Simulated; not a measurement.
**EuP2Rh2: parallel and opposed starts**

Wanted: the moments of EuP2Rh2 and the energy of each order that was tried.

Calculated with an electronic-structure code; PBEsol with U = 6 eV on Eu f; plane-wave spin-polarised DFT, collinear, default PAW files, self-consistent single point.

Most raw output is cut from this account.

In doubt: couplings from runs with rigid moments are approximate, which bears on exchange couplings and what follows from them.

### 1. The starting structure

It takes space group I4/mmm (No. 139, tetragonal). The conventional cell has a = 4.022 Å, b = 4.022 Å, c = 9.912 Å, α = 90.00°, β = 90.00°, γ = 90.00°. Nearest to Eu lie 8 P at 3.07 Å and 8 Rh at 3.19 Å. Nearest to P lie 1 P at 2.29 Å and 4 Rh at 2.41 Å and 4 Eu at 3.07 Å. Nearest to Rh lie 4 P at 2.41 Å and 4 Rh at 2.84 Å and 4 Eu at 3.19 Å. Farther neighbours are not listed.

### 2. Order 1, typed as ferro +

The first start has every moment pointing the same way.

File input.yaml:

```yaml
crystal:
  lattice:
    - [-2.01094095, 2.01094095, 4.95597432]
    - [2.01094095, -2.01094095, 4.95597432]
    - [2.01094095, 2.01094095, -4.95597432]
  atoms:
    - { symbol: Eu, position: [0.0, 0.0, 0.0], spin: 7.0 }
    - { symbol: P, position: [0.61562179, 0.61562179, 0.0] }
    - { symbol: P, position: [0.38437821, 0.38437821, 0.0] }
    - { symbol: Rh, position: [0.75, 0.25, 0.5] }
    - { symbol: Rh, position: [0.25, 0.75, 0.5] }
magnetization:
  spin_polarized: true
kpoints:
  mp_grid: { grid: [12, 12, 12] }
hamiltonian:
  xc: pbesol
  hubbard:
    sites: [{ species: Eu, l: f, u_eff: 6.0 }]
    projectors: ortho-atomic
scf:
  occupations: { method: fermi_dirac, width: 0.1 }
  lower_state_search: "off"
checkpoint:
  write: ground.run
  compress: false
  write_wavefunctions: false
  write_every: 100000
```

The run is started by

```sh
$ dft run input.yaml --threads 4 --pin off --max-ram 8192MiB --backend cpu --events-out ev --progress --plain --runs-dir out
```

Wall time 25 s (4 threads of Arm Neoverse V2, shared host); peak memory 1.1 GiB.

Site moment by atom:

| atom | site moment (μB) |
| --- | --- |
| Eu1 | 6.82 |
| P2 | -0.01 |
| P3 | -0.01 |
| Rh4 | -0.02 |
| Rh5 | -0.02 |

The run ends ferromagnetic, with moments up to 6.82 μB.

### 3. Start 2: antiferro q=(0,0,1/2) +−

Wavevectors q are in fractions of the reciprocal vectors of the first cell as typed.

Opposed moments come next; the k mesh has the same density, so that energies compare.

This order needs a doubled cell of 10 atoms.

input.yaml, the sections that differ from step 2:

```yaml
crystal:
  lattice:
    - [-2.01094095, 2.01094095, 4.95597432]
    - [2.01094095, -2.01094095, 4.95597432]
    - [4.0218819, 4.0218819, -9.91194864]
  atoms:
    - { symbol: Eu, position: [0.0, 0.0, 0.0], spin: 7.0 }
    - { symbol: Eu, position: [0.0, 0.0, 0.5], spin: -7.0 }
    - { symbol: P, position: [0.61562179, 0.61562179, 0.0] }
    - { symbol: P, position: [0.61562179, 0.61562179, 0.5] }
    - { symbol: P, position: [0.38437821, 0.38437821, 0.0] }
    - { symbol: P, position: [0.38437821, 0.38437821, 0.5] }
    - { symbol: Rh, position: [0.75, 0.25, 0.25] }
    - { symbol: Rh, position: [0.75, 0.25, 0.75] }
    - { symbol: Rh, position: [0.25, 0.75, 0.25] }
    - { symbol: Rh, position: [0.25, 0.75, 0.75] }
kpoints:
  mp_grid: { grid: [12, 12, 6] }
# magnetization, hamiltonian, scf, checkpoint: as in step 2
```

Wall time 63 s (4 threads); peak memory 3 GiB.

Site moment by atom:

| atom | site moment (μB) |
| --- | --- |
| Eu1 | 6.82 |
| Eu2 | -6.82 |
| P3 | 0.00 |
| P4 | 0.00 |
| P5 | 0.00 |
| P6 | 0.00 |
| Rh7 | 0.00 |
| Rh8 | 0.00 |
| Rh9 | 0.00 |
| Rh10 | 0.00 |

The run ends antiferromagnetic, with moments up to 6.82 μB, 0.212 meV an atom below the first run in free energy.

### 4. Run 3 (antiferro q=(1/2,1/2,1/2) +−)

The density is converged from the given moments; the state reached depends on that start.

The cell is doubled to 10 atoms to hold this order.

This run holds the same structure in another cell (a 5.714 → 11.428 Å, b 5.714 → 9.912 Å, c 11.428 → 4.022 Å, α 138.8 → 90.0°, β 138.8 → 69.4°, γ 59.7 → 29.8°).

input.yaml, the sections that differ from step 3:

```yaml
crystal:
  lattice:
    - [-4.0218819, 4.0218819, 9.91194864]
    - [0.0, 0.0, 9.91194864]
    - [0.0, 4.0218819, 0.0]
  atoms:
    - { symbol: Eu, position: [0.0, 0.0, 0.0], spin: 7.0 }
    - { symbol: Eu, position: [0.5, 0.0, 0.0], spin: -7.0 }
    - { symbol: P, position: [0.0, 0.61562179, 0.0] }
    - { symbol: P, position: [0.5, 0.61562179, 0.0] }
    - { symbol: P, position: [0.0, 0.38437821, 0.0] }
    - { symbol: P, position: [0.5, 0.38437821, 0.0] }
    - { symbol: Rh, position: [0.0, 0.25, 0.5] }
    - { symbol: Rh, position: [0.5, 0.25, 0.5] }
    - { symbol: Rh, position: [0.5, 0.75, 0.5] }
    - { symbol: Rh, position: [0.0, 0.75, 0.5] }
kpoints:
  mp_grid: { grid: [6, 12, 12] }
# magnetization, hamiltonian, scf, checkpoint: as in step 3
```

Wall time 42 s (4 threads); peak memory 2.2 GiB.

Site moment by atom:

| atom | site moment (μB) |
| --- | --- |
| Eu1 | 6.82 |
| Eu2 | -6.82 |
| P3 | 0.01 |
| P4 | -0.01 |
| P5 | 0.01 |
| P6 | -0.01 |
| Rh7 | 0.00 |
| Rh8 | 0.00 |
| Rh9 | 0.00 |
| Rh10 | 0.00 |

The run ends antiferromagnetic, with moments up to 6.82 μB, 0.901 meV an atom below the first run in free energy.

### 5. Run 4 (antiferro q=(0,1/2,0) +−)

The cell is doubled to 10 atoms to hold this order.

This run holds the same structure in another cell (a 11.428 → 5.714 Å, b 9.912 → 11.428 Å, c 4.022 → 5.714 Å, α 90.0 → 138.8°, β 69.4 → 138.8°, γ 29.8 → 59.7°).

input.yaml, the sections that differ from step 4:

```yaml
crystal:
  lattice:
    - [-2.01094095, 2.01094095, 4.95597432]
    - [4.0218819, -4.0218819, 9.91194864]
    - [2.01094095, 2.01094095, -4.95597432]
  atoms:
    - { symbol: Eu, position: [0.0, 0.0, 0.0], spin: 7.0 }
    - { symbol: Eu, position: [0.0, 0.5, 0.0], spin: -7.0 }
    - { symbol: P, position: [0.61562179, 0.307810895, 0.0] }
    - { symbol: P, position: [0.61562179, 0.807810895, 0.0] }
    - { symbol: P, position: [0.38437821, 0.192189105, 0.0] }
    - { symbol: P, position: [0.38437821, 0.692189105, 0.0] }
    - { symbol: Rh, position: [0.75, 0.125, 0.5] }
    - { symbol: Rh, position: [0.75, 0.625, 0.5] }
    - { symbol: Rh, position: [0.25, 0.375, 0.5] }
    - { symbol: Rh, position: [0.25, 0.875, 0.5] }
kpoints:
  mp_grid: { grid: [12, 6, 12] }
# magnetization, hamiltonian, scf, checkpoint: as in step 4
```

Elapsed: 86 s, on 4 threads; peak memory 4.3 GiB; 5.7 min of CPU time.

The run ends antiferromagnetic, with moments up to 6.83 μB, 0.907 meV an atom below the first run in free energy.

### 6. The states side by side

Lowest of the starts tried; no proof of the ground state. Ranking, by row:

| typed order | final state | order kept | energy over the lowest (meV an atom) | energy (meV a magnetic atom) | largest moment (μB) | net moment (μB a cell) | atoms |
| --- | --- | --- | --- | --- | --- | --- | --- |
| antiferro q=(0,1/2,0) +- | antiferromagnetic | yes | 0 | 0 | 6.825 | 0 | 10 |
| antiferro q=(1/2,1/2,1/2) +- | antiferromagnetic | yes | 0.006 | 0.03 | 6.823 | 0 | 10 |
| antiferro q=(0,0,1/2) +- | antiferromagnetic | yes | 0.696 | 3.478 | 6.82 | 0 | 10 |
| ferro + | ferromagnetic | yes | 0.907 | 4.535 | 6.822 | 6.959 | 5 |

### 7. Check by the couplings

Couplings from a run on the lowest state (rigid moments), the nearest shells, then any above a tenth of the largest J:

| pair | distance (Å) | mean J (meV) | range within the shell (meV) |
| --- | --- | --- | --- |
| Eu–Eu | 4.02 | 0.148 | 0.093 |
| Eu–Eu | 5.69 | -0.396 | 0 |
| Eu–Eu | 5.71 | -0.266 | 0 |
| Eu–Eu | 8.04 | -0.0318 | 0 |
| Eu–Eu | 8.06 | 0.0149 | 0 |
| Eu–Eu | 8.99 | 0.0150 | 0 |
| Eu–Eu | 9.87 | -0.00418 | 0 |
| Eu–Eu | 9.91 | 0.0456 | 0 |

With E = −Σ J e·e over ordered pairs, summed pair by pair out to 11.39 Å, the orders cost (meV a magnetic atom):

| typed order | self-consistent | from the couplings |
| --- | --- | --- |
| antiferro q=(0,1/2,0) +- | 0.0 | 0.0 |
| antiferro q=(1/2,1/2,1/2) +- | 0.0 | 0.7 |
| antiferro q=(0,0,1/2) +- | 3.5 | 3.8 |
| ferro + | 4.5 | 4.5 |

### 8. What came out

```yaml
lowest_state_found: antiferromagnetic (typed antiferro q=(0,1/2,0) +−)
largest_site_moment_in_that_state: 6.83 μB
net_moment_a_cell_in_that_state: 0 μB
next_state: antiferromagnetic, 0.0304 meV a magnetic atom higher
```

In words: Of the runs that finished, the antiferromagnetic state from the start «antiferro q=(0,1/2,0) +−» lies lowest, with moments up to 6.83 μB, 0.030 meV a magnetic atom below the next, another antiferromagnetic state. The two lowest states lie so close that the mesh, the functional or spin–orbit coupling could swap them. The moments on Eu change by no more than 1 % between the orders, so they keep their size. A coupling run on the lowest state with moments reads a negative rotation (-1.9 meV a cell at q = (0.25, 0.33, -0.25) of its cell, a point of a coarse mesh), so another order, collinear or not, may lie lower; for orders in the ranking the self-consistent energies outweigh this reading. The couplings rank the orders as the self-consistent runs do; the largest miss is 0.672 meV, on an order at 0.0304 meV. These are free energies at a smearing of 0.1 eV; extrapolated to zero width the step to the next state is 0.496 meV a magnetic atom.

**Limits.** Only free energies at a smearing of 0.1 eV are compared; with states at the Fermi level the differences shift at zero width. Only 4 distinct collinear end states were compared; further patterns, canted and longer-period orders are not in the ranking. The cell is a computed entry of a database, at its computed volume; whether it is the phase that this substance takes at low temperature was not checked, so the results belong to this structure alone. The program's own search for lower states was off in the run that this rests on. The 4f shell is half filled, so it carries no orbital moment to first order.

[Logs and program files are shortened in this print: banners, set-up blocks, solver, clock and traceback lines can be left out without a mark of their own.]

[Logs are printed without paths, hosts, clocks, repeated set-up lines and the standing remarks that a program may print on its own settings, such as how far it seeks lower states.]

[Hosts, paths, dates, database ids (printed as entryN), source tags and the programs' standing remarks are cut or masked in the printed files.]

[Where a cell is said to come from a database of computed structures, the database is the Materials Project.]
